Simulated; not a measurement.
# SiO2 (P3_221): H_i (8-fold void), q = −1

Aim: the structure, spin and electronic states of H_i (8-fold void) in SiO2 (P3_221) with charge −1. The model is a cell of 72 host atoms with 1 H put in.

Program: an electronic-structure code. Level of theory: plane-wave PAW DFT, PBEsol and r2SCAN; relaxation and single points of a defect supercell at fixed charge in a uniform background. Results are calculated unless marked as measured.

Report form: the programs' logs are mostly left out.

## Step 1: The structure

The cell holds 73 atoms: 24 Si, 48 O and 1 H. Its edges and angles: a = 9.896 Å, b = 9.896 Å, c = 10.882 Å, α = 90.0°, β = 90.0°, γ = 120.0°. It derives from SiO2 (space group P3_221). Nearest the centre at fractional (1.000, 0.174, 0.417): H73 at 0.00 Å, O53 at 2.28 Å, O4 at 2.28 Å, O59 at 2.28 Å, O7 at 2.28 Å, O15 at 2.39 Å, O45 at 2.39 Å, Si11 at 2.48 Å. The cell carries charge −1.

Known beforehand: the electronic dielectric constant, (2.49, 2.49, 2.52), and the static one, (4.62, 4.62, 4.85), from a response run on this crystal (DFPT, PBEsol) at that run's own cell.

The cell's shortest repeat is 9.9 Å.

## Step 2: Geometry, PBEsol

Random displacements of about 0.05 Å break the site symmetry at the start, so that the relaxation can reach a distorted minimum if there is one. Forces are taken at one point at (¼, ¼, ¼). The cell holds 1 electron more than the neutral one, with a uniform background that keeps it neutral on the whole.

Contents of qm1.relax/input.yaml:

```yaml
crystal:
  lattice:
    - [9.89597334, 0.0, 0.0]
    - [-4.94798667, 8.57016431, 0.0]
    - [0.0, 0.0, 10.88247842]
  atoms:
    - { symbol: Si, position: [0.0, 0.23518716, 0.16666667] }
    - { symbol: Si, position: [0.26481284, 0.26481284, 0.0] }
    - { symbol: Si, position: [0.23518716, 0.0, 0.33333333] }
    - { symbol: O, position: [0.0728039, 0.36653248, 0.27390324] }
    - { symbol: O, position: [0.29372858, 0.4271961, 0.44056991] }
    - { symbol: O, position: [0.13346752, 0.20627142, 0.10723658] }
    - { symbol: O, position: [0.20627142, 0.13346752, 0.39276342] }
    - { symbol: O, position: [0.4271961, 0.29372858, 0.05943009] }
    - { symbol: O, position: [0.36653248, 0.0728039, 0.22609676] }
    - { symbol: Si, position: [0.0, 0.23518716, 0.66666667] }
    - { symbol: Si, position: [0.26481284, 0.26481284, 0.5] }
    - { symbol: Si, position: [0.23518716, 0.0, 0.83333333] }
    - { symbol: O, position: [0.0728039, 0.36653248, 0.77390324] }
    - { symbol: O, position: [0.29372858, 0.4271961, 0.94056991] }
    - { symbol: O, position: [0.13346752, 0.20627142, 0.60723658] }
    - { symbol: O, position: [0.20627142, 0.13346752, 0.89276342] }
    - { symbol: O, position: [0.4271961, 0.29372858, 0.55943009] }
    - { symbol: O, position: [0.36653248, 0.0728039, 0.72609676] }
    - { symbol: Si, position: [0.0, 0.73518716, 0.16666667] }
    - { symbol: Si, position: [0.26481284, 0.76481284, 0.0] }
    - { symbol: Si, position: [0.23518716, 0.5, 0.33333333] }
    - { symbol: O, position: [0.0728039, 0.86653248, 0.27390324] }
    - { symbol: O, position: [0.29372858, 0.9271961, 0.44056991] }
    - { symbol: O, position: [0.13346752, 0.70627142, 0.10723658] }
    - { symbol: O, position: [0.20627142, 0.63346752, 0.39276342] }
    - { symbol: O, position: [0.4271961, 0.79372858, 0.05943009] }
    - { symbol: O, position: [0.36653248, 0.5728039, 0.22609676] }
    - { symbol: Si, position: [0.0, 0.73518716, 0.66666667] }
    - { symbol: Si, position: [0.26481284, 0.76481284, 0.5] }
    - { symbol: Si, position: [0.23518716, 0.5, 0.83333333] }
    - { symbol: O, position: [0.0728039, 0.86653248, 0.77390324] }
    - { symbol: O, position: [0.29372858, 0.9271961, 0.94056991] }
    - { symbol: O, position: [0.13346752, 0.70627142, 0.60723658] }
    - { symbol: O, position: [0.20627142, 0.63346752, 0.89276342] }
    - { symbol: O, position: [0.4271961, 0.79372858, 0.55943009] }
    - { symbol: O, position: [0.36653248, 0.5728039, 0.72609676] }
    - { symbol: Si, position: [0.5, 0.23518716, 0.16666667] }
    - { symbol: Si, position: [0.76481284, 0.26481284, 0.0] }
    - { symbol: Si, position: [0.73518716, 0.0, 0.33333333] }
    - { symbol: O, position: [0.5728039, 0.36653248, 0.27390324] }
    - { symbol: O, position: [0.79372858, 0.4271961, 0.44056991] }
    - { symbol: O, position: [0.63346752, 0.20627142, 0.10723658] }
    - { symbol: O, position: [0.70627142, 0.13346752, 0.39276342] }
    - { symbol: O, position: [0.9271961, 0.29372858, 0.05943009] }
    - { symbol: O, position: [0.86653248, 0.0728039, 0.22609676] }
    - { symbol: Si, position: [0.5, 0.23518716, 0.66666667] }
    - { symbol: Si, position: [0.76481284, 0.26481284, 0.5] }
    - { symbol: Si, position: [0.73518716, 0.0, 0.83333333] }
    - { symbol: O, position: [0.5728039, 0.36653248, 0.77390324] }
    - { symbol: O, position: [0.79372858, 0.4271961, 0.94056991] }
    - { symbol: O, position: [0.63346752, 0.20627142, 0.60723658] }
    - { symbol: O, position: [0.70627142, 0.13346752, 0.89276342] }
    - { symbol: O, position: [0.9271961, 0.29372858, 0.55943009] }
    - { symbol: O, position: [0.86653248, 0.0728039, 0.72609676] }
    - { symbol: Si, position: [0.5, 0.73518716, 0.16666667] }
    - { symbol: Si, position: [0.76481284, 0.76481284, 0.0] }
    - { symbol: Si, position: [0.73518716, 0.5, 0.33333333] }
    - { symbol: O, position: [0.5728039, 0.86653248, 0.27390324] }
    - { symbol: O, position: [0.79372858, 0.9271961, 0.44056991] }
    - { symbol: O, position: [0.63346752, 0.70627142, 0.10723658] }
    - { symbol: O, position: [0.70627142, 0.63346752, 0.39276342] }
    - { symbol: O, position: [0.9271961, 0.79372858, 0.05943009] }
    - { symbol: O, position: [0.86653248, 0.5728039, 0.22609676] }
    - { symbol: Si, position: [0.5, 0.73518716, 0.66666667] }
    - { symbol: Si, position: [0.76481284, 0.76481284, 0.5] }
    - { symbol: Si, position: [0.73518716, 0.5, 0.83333333] }
    - { symbol: O, position: [0.5728039, 0.86653248, 0.77390324] }
    - { symbol: O, position: [0.79372858, 0.9271961, 0.94056991] }
    - { symbol: O, position: [0.63346752, 0.70627142, 0.60723658] }
    - { symbol: O, position: [0.70627142, 0.63346752, 0.89276342] }
    - { symbol: O, position: [0.9271961, 0.79372858, 0.55943009] }
    - { symbol: O, position: [0.86653248, 0.5728039, 0.72609676] }
    - { symbol: H, position: [1.0, 0.173757, 0.416667] }
  host:
    repeats: [2, 2, 2]
    atoms:
      - { symbol: Si, position: [0.0, 0.47037431, 0.33333333] }
      - { symbol: Si, position: [0.52962569, 0.52962569, 0.0] }
      # ... 7 more atoms of the perfect host
total_charge: -1
basis:
  ecutwfc: 420
  xc_grid: 2
hamiltonian:
  xc: pbesol
kpoints:
  mp_grid: { grid: [1, 1, 1], shift: [0.25, 0.25, 0.25] }
scf:
  occupations: { method: fixed }
  max_iter: 80
output:
  forces: true
  charged_corrections:
    epsilon: [2.49, 2.49, 2.52]
    static_epsilon: [4.62, 4.62, 4.85]
    defect_position: [1.0, 0.173757, 0.416667]
relax:
  f_tol: 0.02
  max_steps: 80
  random_displacement: { amplitude: 0.05, seed: 1086 }
checkpoint:
  write: "../qm1.relax.run"
  compress: false
  write_wavefunctions: true
  write_every: 100000
```

The run is started by

```sh
$ dft run input.yaml --threads 8 --pin off --max-ram 22609MiB --backend cpu --events-out ev --progress --plain --runs-dir out
```

The job ended after 74 s (8 threads of Arm Neoverse V2, shared host; peak memory 1.6 GiB).

Step by step:

```csv
step,energy less that of the first step (eV),largest force component (eV/Å)
1,0.0000,4.5533
2,-2.2151,3.0991
3,-4.1848,1.8795
4,-4.9003,0.5038
5,-4.9426,0.3847
6,-5.1780,1.0487
7,-5.4077,0.7998
8,-5.4822,0.9795
9,-5.6516,0.3876
10,-5.6722,0.2380
11,-5.6836,0.1327
12,-5.6865,0.0263
13,-5.6868,0.0110
```

The atoms that moved most (Å, from the sites as typed, ahead of the random displacement, the mean shift of all atoms taken out):

| atom | dx | dy | dz | length |
| --- | --- | --- | --- | --- |
| H73 | 0.393 | 0.365 | 0.240 | 0.587 |
| Si11 | -0.386 | -0.059 | -0.130 | 0.411 |
| O15 | 0.028 | 0.130 | 0.273 | 0.303 |
| O17 | -0.259 | -0.031 | -0.079 | 0.273 |
| O53 | -0.134 | 0.045 | 0.233 | 0.272 |
| Si46 | -0.230 | 0.051 | -0.125 | 0.267 |
| O51 | -0.193 | 0.055 | -0.078 | 0.215 |
| O4 | -0.058 | 0.153 | -0.130 | 0.209 |

The largest force component ends at 0.0110 eV/Å, within the tolerance of 0.02 eV/Å. The energy fell by 5.69 eV, counted from the randomly displaced start.

Neighbours of H73 at the end:

| atom | distance (Å) |
| --- | --- |
| Si11 | 1.534 |
| O7 | 2.217 |
| O15 | 2.252 |
| O5 | 2.340 |
| O4 | 2.499 |
| O53 | 2.506 |
| Si10 | 2.707 |
| Si21 | 2.774 |
| O59 | 2.810 |
| O45 | 2.834 |

Among the atoms that came to bonding distance: Si11–H73 1.53 Å (from 2.48).

## Step 3: Single point

Defect states can disperse in a cell of this size, so the energy is taken again at a 2×2×2 shifted mesh, on the relaxed structure. This run also reports how far each state near the gap is spread.

The sampling is now a 2×2×2 shifted mesh.

Contents of qm1.point/input.yaml:

```yaml
crystal:
  checkpoint: "../qm1.relax.run"
  host: checkpoint
total_charge: -1
basis:
  ecutwfc: 420
  xc_grid: 2
hamiltonian:
  xc: pbesol
kpoints:
  mp_grid: { grid: [2, 2, 2], shift: [0.5, 0.5, 0.5] }
scf:
  occupations: { method: fermi_dirac, width: 0.01 }
  max_iter: 80
output:
  forces: true
  eigenvalues: true
  charged_corrections:
    epsilon: [2.49, 2.49, 2.52]
    static_epsilon: [4.62, 4.62, 4.85]
    defect_position: [1.0, 0.173757, 0.416667]
  eigenstates: { localisation: true }
  populations: true
  band_densities: [{ bands: [v1, v1] }, { bands: [c1, c1] }]
  write_density: true
  write_potential: true
  volumetric_format: npy
checkpoint:
  read: "../qm1.relax.run"
  write: "../qm1.point.run"
  compress: false
  write_wavefunctions: false
  write_every: 100000
```

Run time: 42 s. Hardware: 8 threads; peak memory 4.4 GiB; 5.4 min of CPU time.

Under PBEsol at a 2×2×2 shifted mesh the largest force component on this structure is 0.02 eV/Å.

States next to the filling edge at the first k-point, on the run's own zero (eigenstates.tsv). The participation number counts the atoms that a state is spread over, of 73; bands count from 0.

```
spin  band  energy (eV)  occupation  participation  largest share on  share
both   187        2.171        2.00           37.5               O54   0.07
both   188        2.217        2.00           21.9               O51   0.13
both   189        2.501        2.00            6.4                O5   0.32
both   190        2.731        2.00            3.5               O17   0.51
both   191        3.066        2.00            3.1               O17   0.53
both   192        4.463        2.00            3.6               H73   0.48
both   193        8.834        0.00           63.8               O60   0.03
both   194        9.463        0.00           54.7               O32   0.03
both   195        9.539        0.00           53.0               O14   0.04
both   196        9.738        0.00           53.8               O70   0.04
both   197       10.141        0.00           54.5               O51   0.03
```

Under PBEsol at the first k-point of a 2×2×2 shifted mesh, the highest filled state is spread over 4 of 73 atoms, and the lowest empty one, 4.37 eV above it, is spread over 64 of 73 atoms.

Löwdin populations of the atoms near the centre, and their excess over far atoms of the same element, which can also hold differences between inequivalent host sites (the log counts sites from 0):

| atom | distance from the centre (Å) | electrons | excess |
| --- | --- | --- | --- |
| H73 | 0.59 | 1.256 | - |
| Si11 | 2.07 | 2.519 | 0.276 |
| O59 | 2.33 | 6.774 | -0.004 |
| O45 | 2.34 | 6.775 | -0.003 |
| Si39 | 2.42 | 2.240 | -0.004 |
| O7 | 2.45 | 6.784 | 0.007 |
| O4 | 2.49 | 6.771 | -0.006 |
| O53 | 2.54 | 6.773 | -0.005 |

Smooth density of the highest filled band in the ab plane at fractional z = 0.417, through the centre, with atoms of O and H within 0.45 Å of it.

Ten steps, logarithmic in the rise over the least value, from '_' (0.00 Å⁻³) to '@' (0.69 Å⁻³), each cell a mean:
```
________________....________________________..::________
____________________________________________....________
________________________________________....____________
________________________________________________________
________________________________________________________
________________________________________________________
________________________________________________________
________________________________________________________
________________________________________________________
____________________......______________________________
__________________::----::..____________________________
________________..++**==::..____________________________
____________::--==####==..______________________________
__________..==####==--..________________________________
__________..==**++______________________________________
..::------....::..______________________________________
--==******==::________________________________________..
++##%%%%##++::______________________________________..--
##@@@@%%**--..____....____________________________..::==
##%%%%**----==::--::..____________________________..--++
****++::--**++====::..__________________________..::--++
----....==++::----::______________________________..::--
..____..::....::..__________________________________....
________________________________________________________
```
Columns run along a (9.9 Å), rows up along b (9.9 Å). Atoms in or near the plane, at fractional coordinates: O at (0.31, 0.44), O at (0.22, 0.14), O at (0.30, 0.93), O at (0.20, 0.64), O at (0.80, 0.43), O at (0.71, 0.14), O at (0.79, 0.92), O at (0.71, 0.63), H at (0.06, 0.22).

Smooth density of the lowest empty band in the ab plane at fractional z = 0.417, through the centre, with atoms of O and H within 0.45 Å of it.

Ten steps, logarithmic in the rise over the least value, from '0' (0.01 × 1e-2 Å⁻³) to '9' (2.50 × 1e-2 Å⁻³), each cell a mean:
```
3344443256412344455544652123
4445542797323444555359962234
4445424785234444554179943444
4444421322444444543145345554
4444432134554445554333466554
4455442234554455555554555554
5554323313444555555433234555
5443268623444455553577334555
4431589613444444424898245555
4321565223333343315874355544
3310111221112233202324443333
3322233135510233333444232123
3333442488610233455534874023
3333321576301234455438973133
3222200221112234454247742333
2111221112222234444213234433
1124432222222234444433454432
1466541121112334445443344321
4676521210012334444333123322
4654213430123344432577313322
3321025520233343314897234432
1100145302333333205874344432
1111111112223333202334544322
2223333211112333333454321122
```
Columns run along a (9.9 Å), rows up along b (9.9 Å). Atoms in or near the plane, at fractional coordinates: O at (0.31, 0.44), O at (0.22, 0.14), O at (0.30, 0.93), O at (0.20, 0.64), O at (0.80, 0.43), O at (0.71, 0.14), O at (0.79, 0.92), O at (0.71, 0.63), H at (0.06, 0.22).

Valence density in the ab plane at fractional z = 0.417, through the centre, with atoms of O and H within 0.45 Å of it. It is the smooth field of the valence electrons, not physical close to the nuclei.

Ten even steps from '0' (0.0 e/Å³) to '9' (6.1 e/Å³), each cell a mean:
```
0000000245200000000002441000
0000001486200000000026951000
0000001452000000000026620000
0000001110000000000012100000
0000000000000000000000000000
0000000000000000000000000000
0000011110000000000011100000
0000146310000000000253100000
0000387300000000002773100000
0001353100000000003541000000
0000110000000000001110000000
0000000013200000000000111000
0000000378400000000002563000
0000001597200000000015972000
0000001342000000000014520000
0000000110000000000011100000
0000000000000000000000000000
0000000000000000000000000000
0110001110000000000012100000
0000024410000000000365100000
0000146410000000002895100000
0000133100000000003652000000
0000011000000000001110000000
0000000011100000000000110000
```
Columns run along a (9.9 Å), rows up along b (9.9 Å). Atoms in or near the plane, at fractional coordinates: O at (0.31, 0.44), O at (0.22, 0.14), O at (0.30, 0.93), O at (0.20, 0.64), O at (0.80, 0.43), O at (0.71, 0.14), O at (0.79, 0.92), O at (0.71, 0.63), H at (0.06, 0.22).

(Part 1 of 2 ends here.)

[Logs are printed without paths, hosts, clocks, repeated set-up lines and the standing remarks that a program may print on its own settings, such as how far it seeks lower states.]

[Hosts, paths, dates, database ids (printed as entryN), source tags and the programs' standing remarks are cut or masked in the printed files.]

[A defect's name tells the site on which it was built; relaxed atoms can leave that site.]

[For some hosts the program warned that the k-mesh of the response run may be too coarse for force constants and the static dielectric constant; such warnings are not shown here.]
